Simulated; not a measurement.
# TaAlO4 (C2/m): the host for defect calculations, part 2 of 3

Aim: the runs on the perfect crystal TaAlO4 (C2/m) that a defect calculation needs first.

Plane-wave PAW DFT, LDA; single point of the host's primitive cell on a dense mesh (the session's first sound run).

So far: Starting point; Primitive cell on a dense mesh; Self-consistent run.

## (4) Defect free supercell relaxed from its symmetric sites

This cell, the one that will hold the defects, is built from the relaxed host. Its coarser k-points can move the atoms a little, so it is relaxed from the symmetric sites, as the reference for the test of stability.

This step: plane-wave PAW DFT, LDA; relaxation of the defect-free supercell from its symmetric sites.

The input, pristine.symmetric/input.yaml:

```yaml
crystal:
  lattice:
    - [0.0, -11.2497219756, 0.0]
    - [-12.0517728624, 3.7499073252, -0.0020329923]
    - [3.9027782187, 0.0, -12.1971294045]
  atoms:
    - { symbol: Ta, position: [0.2980209542, 0.3940628625, 0.3840099074] }
    - { symbol: Ta, position: [0.0353123792, 0.1059371375, 0.1159900926] }
    - { symbol: Al, position: [0.2663918285, 0.2991754854, 0.0895154761] }
    - { symbol: Al, position: [0.0669415049, 0.2008245146, 0.4104845239] }
    - { symbol: O, position: [0.119316348, 0.357949044, 0.3990185498] }
    - { symbol: O, position: [0.2140169853, 0.142050956, 0.1009814502] }
    - { symbol: O, position: [0.3140600097, 0.4421800292, 0.0669898397] }
    - { symbol: O, position: [0.0192733236, 0.0578199708, 0.4330101603] }
    - { symbol: O, position: [0.0471194971, 0.1413584912, 0.2631543606] }
    - { symbol: O, position: [0.2862138363, 0.3586415088, 0.2368456394] }
    - { symbol: O, position: [0.087542348, 0.262627044, 0.0710823108] }
    - { symbol: O, position: [0.2457909853, 0.237372956, 0.4289176892] }
    - { symbol: Ta, position: [0.2980209542, 0.3940628625, 0.8840099074] }
    - { symbol: Ta, position: [0.0353123792, 0.1059371375, 0.6159900926] }
    - { symbol: Al, position: [0.2663918285, 0.2991754854, 0.5895154761] }
    - { symbol: Al, position: [0.0669415049, 0.2008245146, 0.9104845239] }
    - { symbol: O, position: [0.119316348, 0.357949044, 0.8990185498] }
    - { symbol: O, position: [0.2140169853, 0.142050956, 0.6009814502] }
    - { symbol: O, position: [0.3140600097, 0.4421800292, 0.5669898397] }
    - { symbol: O, position: [0.0192733236, 0.0578199708, 0.9330101603] }
    - { symbol: O, position: [0.0471194971, 0.1413584912, 0.7631543606] }
    - { symbol: O, position: [0.2862138363, 0.3586415088, 0.7368456394] }
    - { symbol: O, position: [0.087542348, 0.262627044, 0.5710823109] }
    - { symbol: O, position: [0.2457909853, 0.237372956, 0.9289176892] }
    - { symbol: Ta, position: [0.2980209542, 0.8940628625, 0.3840099074] }
    - { symbol: Ta, position: [0.0353123792, 0.6059371375, 0.1159900926] }
    - { symbol: Al, position: [0.2663918285, 0.7991754853, 0.0895154761] }
    - { symbol: Al, position: [0.0669415049, 0.7008245147, 0.4104845239] }
    - { symbol: O, position: [0.119316348, 0.857949044, 0.3990185498] }
    - { symbol: O, position: [0.2140169853, 0.642050956, 0.1009814502] }
[... 108 atom lines left out ...]
    - { symbol: O, position: [0.9807266764, 0.9421800292, 0.5669898397] }
    - { symbol: O, position: [0.6859399903, 0.5578199708, 0.9330101603] }
    - { symbol: O, position: [0.7137861637, 0.6413584912, 0.7631543606] }
    - { symbol: O, position: [0.9528805029, 0.8586415088, 0.7368456394] }
    - { symbol: O, position: [0.7542090147, 0.762627044, 0.5710823109] }
    - { symbol: O, position: [0.912457652, 0.737372956, 0.9289176892] }
basis:
  ecutwfc: 420
  xc_grid: 2
hamiltonian:
  xc: lda
kpoints:
  mp_grid: { grid: [1, 1, 1] }
scf:
  occupations: { method: fermi_dirac, width: 0.01 }
  max_iter: 80
output:
  forces: true
relax:
  f_tol: 0.01
  max_steps: 60
  escape_saddle: false
checkpoint:
  write: "../pristine.symmetric.run"
  compress: false
  write_wavefunctions: false
  write_every: 100000
```

Command:

```sh
dft run input.yaml --threads 4 --pin off --max-ram 15073MiB --backend cpu --events-out ev --progress --plain --runs-dir out
```

Numbers of over 12 decimals in the logs are rounded to 6 here.

Output:

```text
[... repeated set-up lines and file paths are left out, and long positions are rounded to six places ...]
[...]
Crystal: 144 atoms, lattice volume = 1653.765 Å³
Basis set: ecut = 420 eV, 32329 PW (Γ), exchange–correlation on 160×180×180 points (8 copies of the dense FFT grid, shifted against one another)
Bands: 624, of which v1, the nominal top of the filled ones, is band 480 counted from 1 (479 counted from 0)
Symmetry: 24 space group operations
[...]
k-points: 1
[...]
SCF iter   1: F=—  HF=-298191.317482 eV  |F-HF|=—  |Δ(HF+E_count)|=         —  Δρ=1.87e-2  dr2=5.55e0  ethr=1.77e-3  ⟨swp⟩=7.0  Hψ=2646  notcnv=0  defer=6
[...]
SCF iter   9: F=-298189.959112 eV  HF=-298189.959113 eV  |F-HF|=6.74e-7  |Δ(HF+E_count)|=   8.34e-7  Δρ=9.30e-6  dr2=1.24e-6  ethr=2.60e-10  ⟨swp⟩=4.0  Hψ=1748  notcnv=0
SCF 1 converged in 9 iterations: F = -298189.959112 eV  dr2 = 1.24e-6
[...]
relax step   1: F+E_penalty+E_count = -298189.95911185 eV  Δ(F+E_penalty+E_count) = +0.000e0 eV  max|allowed force component| = 8.460e-2 eV/Å  Δτ_max = 0.0000 Å  (9 SCF iters, dr2 threshold 2.50e-6 eV, accepted)
[... the SCF cycles and remarks between the steps are left out from here to the last step ...]
relax step   2: F+E_penalty+E_count = -298189.96666942 eV  Δ(F+E_penalty+E_count) = -7.558e-3 eV  max|allowed force component| = 4.499e-2 eV/Å  Δτ_max = 0.0034 Å  (6 SCF iters, dr2 threshold 4.47e-7 eV, accepted)
relax step   3: F+E_penalty+E_count = -298189.96953377 eV  Δ(F+E_penalty+E_count) = -2.864e-3 eV  max|allowed force component| = 1.737e-2 eV/Å  Δτ_max = 0.0034 Å  (6 SCF iters, dr2 threshold 1.26e-7 eV, accepted)
SCF iter   1: F=—  HF=-298189.968619 eV  |F-HF|=—  |Δ(HF+E_count)|=         —  Δρ=1.29e-4  dr2=2.52e-4  ethr=9.40e-8  ⟨swp⟩=2.0  Hψ=1110  notcnv=0  defer=139
[...]
SCF iter   6: F=-298189.969855 eV  HF=-298189.969855 eV  |F-HF|=1.16e-10  |Δ(HF+E_count)|=   1.93e-8  Δρ=6.00e-7  dr2=6.30e-9  ethr=1.04e-11  ⟨swp⟩=3.0  Hψ=1492  notcnv=0
SCF 4 converged in 6 iterations: F = -298189.969855 eV  dr2 = 6.30e-9
relax step   4: F+E_penalty+E_count = -298189.96985507 eV  Δ(F+E_penalty+E_count) = -3.213e-4 eV  max|allowed force component| = 8.269e-3 eV/Å  Δτ_max = 0.0007 Å  (6 SCF iters, accepted)
SCF converged after 6 iterations
Free energy (F): -298189.969855 eV
[...]
Internal energy: -298189.969855 eV  (E = F + TS)
E sigma→0 (E₀):  -298189.969855 eV
Fermi energy:    8.680794 eV
[...]
--- Forces (eV/Å), atoms counted from 1 ---
  atom   1  Ta    -0.00103092    -0.00008779    -0.00061874
  atom   2  Ta     0.00103092     0.00008779     0.00061874
  atom   3  Al    -0.00826880     0.00016633     0.00128487
  atom   4  Al     0.00826880    -0.00016633    -0.00128487
  atom   5  O     -0.00135654     0.00037605    -0.00130223
  atom   6  O      0.00135654    -0.00037605     0.00130223
  atom   7  O     -0.00043754    -0.00010159     0.00000046
  atom   8  O      0.00043754     0.00010159    -0.00000046
  atom   9  O     -0.00233987     0.00009426     0.00339739
  atom  10  O      0.00233987    -0.00009426    -0.00339739
  atom  11  O      0.00407155     0.00040350    -0.00042758
  atom  12  O     -0.00407155    -0.00040350     0.00042758
  atom  13  Ta    -0.00103092    -0.00008779    -0.00061874
  atom  14  Ta     0.00103092     0.00008779     0.00061874
  atom  15  Al    -0.00826880     0.00016633     0.00128487
  atom  16  Al     0.00826880    -0.00016633    -0.00128487
  atom  17  O     -0.00135654     0.00037605    -0.00130223
  atom  18  O      0.00135654    -0.00037605     0.00130223
  atom  19  O     -0.00043754    -0.00010159     0.00000046
  atom  20  O      0.00043754     0.00010159    -0.00000046
  atom  21  O     -0.00233987     0.00009426     0.00339739
  atom  22  O      0.00233987    -0.00009426    -0.00339739
  atom  23  O      0.00407155     0.00040350    -0.00042758
  atom  24  O     -0.00407155    -0.00040350     0.00042758
  atom  25  Ta    -0.00103092    -0.00008779    -0.00061874
  atom  26  Ta     0.00103092     0.00008779     0.00061874
  atom  27  Al    -0.00826880     0.00016633     0.00128487
  atom  28  Al     0.00826880    -0.00016633    -0.00128487
  atom  29  O     -0.00135654     0.00037605    -0.00130223
  atom  30  O      0.00135654    -0.00037605     0.00130223
  atom  31  O     -0.00043754    -0.00010159     0.00000046
  atom  32  O      0.00043754     0.00010159    -0.00000046
  atom  33  O     -0.00233987     0.00009426     0.00339739
  atom  34  O      0.00233987    -0.00009426    -0.00339739
  atom  35  O      0.00407155     0.00040350    -0.00042758
  atom  36  O     -0.00407155    -0.00040350     0.00042758
  atom  37  Ta    -0.00103092    -0.00008779    -0.00061874
  atom  38  Ta     0.00103092     0.00008779     0.00061874
  atom  39  Al    -0.00826880     0.00016633     0.00128487
  atom  40  Al     0.00826880    -0.00016633    -0.00128487
[...]
atom 133  Ta    -0.00103092    -0.00008779    -0.00061874
  atom 134  Ta     0.00103092     0.00008779     0.00061874
  atom 135  Al    -0.00826880     0.00016633     0.00128487
  atom 136  Al     0.00826880    -0.00016633    -0.00128487
  atom 137  O     -0.00135654     0.00037605    -0.00130223
  atom 138  O      0.00135654    -0.00037605     0.00130223
  atom 139  O     -0.00043754    -0.00010159     0.00000046
  atom 140  O      0.00043754     0.00010159    -0.00000046
  atom 141  O     -0.00233987     0.00009426     0.00339739
  atom 142  O      0.00233987    -0.00009426    -0.00339739
  atom 143  O      0.00407155     0.00040350    -0.00042758
  atom 144  O     -0.00407155    -0.00040350     0.00042758
  max |Σ_I F_I| component: 3.12e-17 eV/Å
--- Relaxed structure (4 steps of the walk, 4 accepted, 0 SCFs on fresh bases) ---
  F+E_penalty+E_count = -298189.96985507 eV   max|allowed force component| = 8.269e-3 eV/Å
  atoms:
    - { symbol: Ta, position: [0.297979, 0.393944, 0.384089] }
    - { symbol: Ta, position: [0.035355, 0.106056, 0.115911] }
    - { symbol: Al, position: [0.266396, 0.299189, 0.089597] }
    - { symbol: Al, position: [0.066938, 0.200811, 0.410403] }
    - { symbol: O, position: [0.119437, 0.358315, 0.398660] }
    - { symbol: O, position: [0.213896, 0.141685, 0.101340] }
    - { symbol: O, position: [0.314059, 0.442244, 0.066988] }
    - { symbol: O, position: [0.019274, 0.057756, 0.433012] }
    - { symbol: O, position: [0.047194, 0.141562, 0.263160] }
    - { symbol: O, position: [0.286139, 0.358438, 0.236840] }
    - { symbol: O, position: [0.087575, 0.262700, 0.070885] }
    - { symbol: O, position: [0.245758, 0.237300, 0.429115] }
    - { symbol: Ta, position: [0.297979, 0.393944, 0.884089] }
    - { symbol: Ta, position: [0.035355, 0.106056, 0.615911] }
    - { symbol: Al, position: [0.266396, 0.299189, 0.589597] }
    - { symbol: Al, position: [0.066938, 0.200811, 0.910403] }
    - { symbol: O, position: [0.119437, 0.358315, 0.898660] }
    - { symbol: O, position: [0.213896, 0.141685, 0.601340] }
    - { symbol: O, position: [0.314059, 0.442244, 0.566988] }
    - { symbol: O, position: [0.019274, 0.057756, 0.933012] }
    - { symbol: O, position: [0.047194, 0.141562, 0.763160] }
    - { symbol: O, position: [0.286139, 0.358438, 0.736840] }
    - { symbol: O, position: [0.087575, 0.262700, 0.570885] }
    - { symbol: O, position: [0.245758, 0.237300, 0.929115] }
    - { symbol: Ta, position: [0.297979, 0.893944, 0.384089] }
    - { symbol: Ta, position: [0.035355, 0.606056, 0.115911] }
    - { symbol: Al, position: [0.266396, 0.799189, 0.089597] }
    - { symbol: Al, position: [0.066938, 0.700811, 0.410403] }
    - { symbol: O, position: [0.119437, 0.858315, 0.398660] }
    - { symbol: O, position: [0.213896, 0.641685, 0.101340] }
    - { symbol: O, position: [0.314059, 0.942244, 0.066988] }
    - { symbol: O, position: [0.019274, 0.557756, 0.433012] }
    - { symbol: O, position: [0.047194, 0.641562, 0.263160] }
    - { symbol: O, position: [0.286139, 0.858438, 0.236840] }
    - { symbol: O, position: [0.087575, 0.762700, 0.070885] }
    - { symbol: O, position: [0.245758, 0.737300, 0.429115] }
    - { symbol: Ta, position: [0.297979, 0.893944, 0.884089] }
    - { symbol: Ta, position: [0.035355, 0.606056, 0.615911] }
    - { symbol: Al, position: [0.266396, 0.799189, 0.589597] }
    - { symbol: Al, position: [0.066938, 0.700811, 0.910403] }
    - { symbol: O, position: [0.119437, 0.858315, 0.898660] }
    - { symbol: O, position: [0.213896, 0.641685, 0.601340] }
    - { symbol: O, position: [0.314059, 0.942244, 0.566988] }
    - { symbol: O, position: [0.019274, 0.557756, 0.933012] }
    - { symbol: O, position: [0.047194, 0.641562, 0.763160] }
    - { symbol: O, position: [0.286139, 0.858438, 0.736840] }
    - { symbol: O, position: [0.087575, 0.762700, 0.570885] }
    - { symbol: O, position: [0.245758, 0.737300, 0.929115] }
    - { symbol: Ta, position: [0.631312, 0.393944, 0.384089] }
    - { symbol: Ta, position: [0.368688, 0.106056, 0.115911] }
    - { symbol: Al, position: [0.599729, 0.299189, 0.089597] }
    - { symbol: Al, position: [0.400271, 0.200811, 0.410403] }
    - { symbol: O, position: [0.452771, 0.358315, 0.398660] }
    - { symbol: O, position: [0.547229, 0.141685, 0.101340] }
    - { symbol: O, position: [0.647393, 0.442244, 0.066988] }
    - { symbol: O, position: [0.352607, 0.057756, 0.433012] }
    - { symbol: O, position: [0.380528, 0.141562, 0.263160] }
    - { symbol: O, position: [0.619472, 0.358438, 0.236840] }
    - { symbol: O, position: [0.420908, 0.262700, 0.070885] }
    - { symbol: O, position: [0.579092, 0.237300, 0.429115] }
    - { symbol: Ta, position: [0.631312, 0.393944, 0.884089] }
    - { symbol: Ta, position: [0.368688, 0.106056, 0.615911] }
    - { symbol: Al, position: [0.599729, 0.299189, 0.589597] }
    - { symbol: Al, position: [0.400271, 0.200811, 0.910403] }
[...]
- { symbol: Ta, position: [0.631312, 0.893944, 0.384089] }
    - { symbol: Ta, position: [0.368688, 0.606056, 0.115911] }
    - { symbol: Al, position: [0.599729, 0.799189, 0.089597] }
    - { symbol: Al, position: [0.400271, 0.700811, 0.410403] }
[...]
- { symbol: Ta, position: [0.631312, 0.893944, 0.884089] }
    - { symbol: Ta, position: [0.368688, 0.606056, 0.615911] }
    - { symbol: Al, position: [0.599729, 0.799189, 0.589597] }
    - { symbol: Al, position: [0.400271, 0.700811, 0.910403] }
[...]
- { symbol: Ta, position: [0.964645, 0.393944, 0.384089] }
    - { symbol: Ta, position: [0.702021, 0.106056, 0.115911] }
    - { symbol: Al, position: [0.933062, 0.299189, 0.089597] }
    - { symbol: Al, position: [0.733604, 0.200811, 0.410403] }
[...]
- { symbol: Ta, position: [0.964645, 0.393944, 0.884089] }
    - { symbol: Ta, position: [0.702021, 0.106056, 0.615911] }
    - { symbol: Al, position: [0.933062, 0.299189, 0.589597] }
    - { symbol: Al, position: [0.733604, 0.200811, 0.910403] }
[...]
- { symbol: Ta, position: [0.964645, 0.893944, 0.384089] }
    - { symbol: Ta, position: [0.702021, 0.606056, 0.115911] }
    - { symbol: Al, position: [0.933062, 0.799189, 0.089597] }
    - { symbol: Al, position: [0.733604, 0.700811, 0.410403] }
[...]
- { symbol: O, position: [0.713861, 0.641562, 0.263160] }
    - { symbol: O, position: [0.952806, 0.858438, 0.236840] }
    - { symbol: O, position: [0.754242, 0.762700, 0.070885] }
    - { symbol: O, position: [0.912425, 0.737300, 0.429115] }
    - { symbol: Ta, position: [0.964645, 0.893944, 0.884089] }
    - { symbol: Ta, position: [0.702021, 0.606056, 0.615911] }
    - { symbol: Al, position: [0.933062, 0.799189, 0.589597] }
    - { symbol: Al, position: [0.733604, 0.700811, 0.910403] }
    - { symbol: O, position: [0.786104, 0.858315, 0.898660] }
    - { symbol: O, position: [0.880563, 0.641685, 0.601340] }
    - { symbol: O, position: [0.980726, 0.942244, 0.566988] }
    - { symbol: O, position: [0.685941, 0.557756, 0.933012] }
    - { symbol: O, position: [0.713861, 0.641562, 0.763160] }
    - { symbol: O, position: [0.952806, 0.858438, 0.736840] }
    - { symbol: O, position: [0.754242, 0.762700, 0.570885] }
    - { symbol: O, position: [0.912425, 0.737300, 0.929115] }
```

Elapsed: 96 s, on 4 threads of Arm Neoverse V1, shared host; peak memory 2.6 GiB; 6.2 min of CPU time.

Relaxation path:

```
step  energy less that of the first step (eV)  largest force component (eV/Å)
   1                                   0.0000                          0.0846
   2                                  -0.0076                          0.0450
   3                                  -0.0104                          0.0174
   4                                  -0.0107                          0.0083
```

Forces are held to the 24 operations that the run works with; a distortion that breaks them can't arise in this run.

[end of part 2 of 3]

[Logs are printed without paths, hosts, clocks, repeated set-up lines and the standing remarks that a program may print on its own settings, such as how far it seeks lower states.]

[Hosts, paths, dates, database ids (printed as entryN), source tags and the programs' standing remarks are cut or masked in the printed files.]

[Runs of the host that timed out are not shown.]

[For some hosts the program warned that the k-mesh of the response run may be too coarse for force constants and the static dielectric constant; such warnings are not always shown.]
